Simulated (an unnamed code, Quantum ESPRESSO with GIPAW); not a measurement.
# C_Q, η_Q and the second-order shift of 33S in KNaSO4

A plane-wave PAW calculation (PBEsol, the unnamed code) gives this electric field gradient, in 10²¹ V/m² and Cartesian axes, at one S site of KNaSO4 (atom 3; SO4; site symmetry 3m):

```
      0.7882        0.0000        0.0000
      0.0000        0.7882        0.0000
      0.0000        0.0000       -1.5764
```

33S has spin 3/2, Q = -0.0694 barn and |γ|/2π = 3.2717 MHz/T. The cell is the P-3m1 form of a database entry, atoms relaxed, static and at 0 K. 

**Task.** Find C_Q, η_Q and ν_Q, and the shift and width of the central transition under fast MAS at 9.4 T and 14.1 T.

1. The tensor is symmetric and traceless. Its eigenvalues, ordered by size, are V_xx = 0.7882, V_yy = 0.7882 and V_zz = -1.5764.

2. η_Q = (V_xx − V_yy)/V_zz = 0.000.

3. C_Q = eQV_zz/h. One unit of 10²¹ V/m² with one barn gives 24.18 MHz, so C_Q = 24.18 × −0.0694 × −1.5764 = 2.645 MHz. A spectrum shows its size, not its sign.

4. ν_Q = 3C_Q/[2I(2I−1)] = 1.323 MHz in size, and P_Q = |C_Q|√(1 + η²/3) = 2.645 MHz.

5. The resonances lie at ν0 = 30.75 and 46.13 MHz, so ν_Q/ν0 is 0.043 at most and second order holds. The centre of gravity moves by δ_Q = −(3/40)(P_Q/ν0)² F × 10⁶ ppm, with F = [I(I+1) − 3/4]/[I²(2I−1)²] = 0.3333: -185 ppm at 9.4 T and -82.2 ppm at 14.1 T.

6. Summing the second-order term over orientations gives a full width of 396 ppm (12 kHz) and 176 ppm (8.1 kHz). In ppm both fall as 1/B²: (9.4/14.1)² = 0.444. The spinning rate must pass the static width for this shape to show cleanly.

Cost of the run (unnamed code, SCF and fields at the nuclei, PBEsol, KNaSO4, 14 atoms, k-mesh 4×4×3, cutoff 420 eV): 1.9 s of wall time on 4 threads of Arm Neoverse V1, shared host.

[Banner, clock, file and message-heading lines were taken out of the pw.x and gipaw.x logs.]

[Logs are printed without paths, hosts, clocks, repeated set-up lines and the standing remarks that a program may print on its own settings, such as how far it seeks lower states.]

[Hosts, paths, dates, database ids (printed as entryN), source tags and the programs' standing remarks are cut or masked in the printed files.]

[This study's Quantum ESPRESSO runs used a patched development version (8.0dev).]
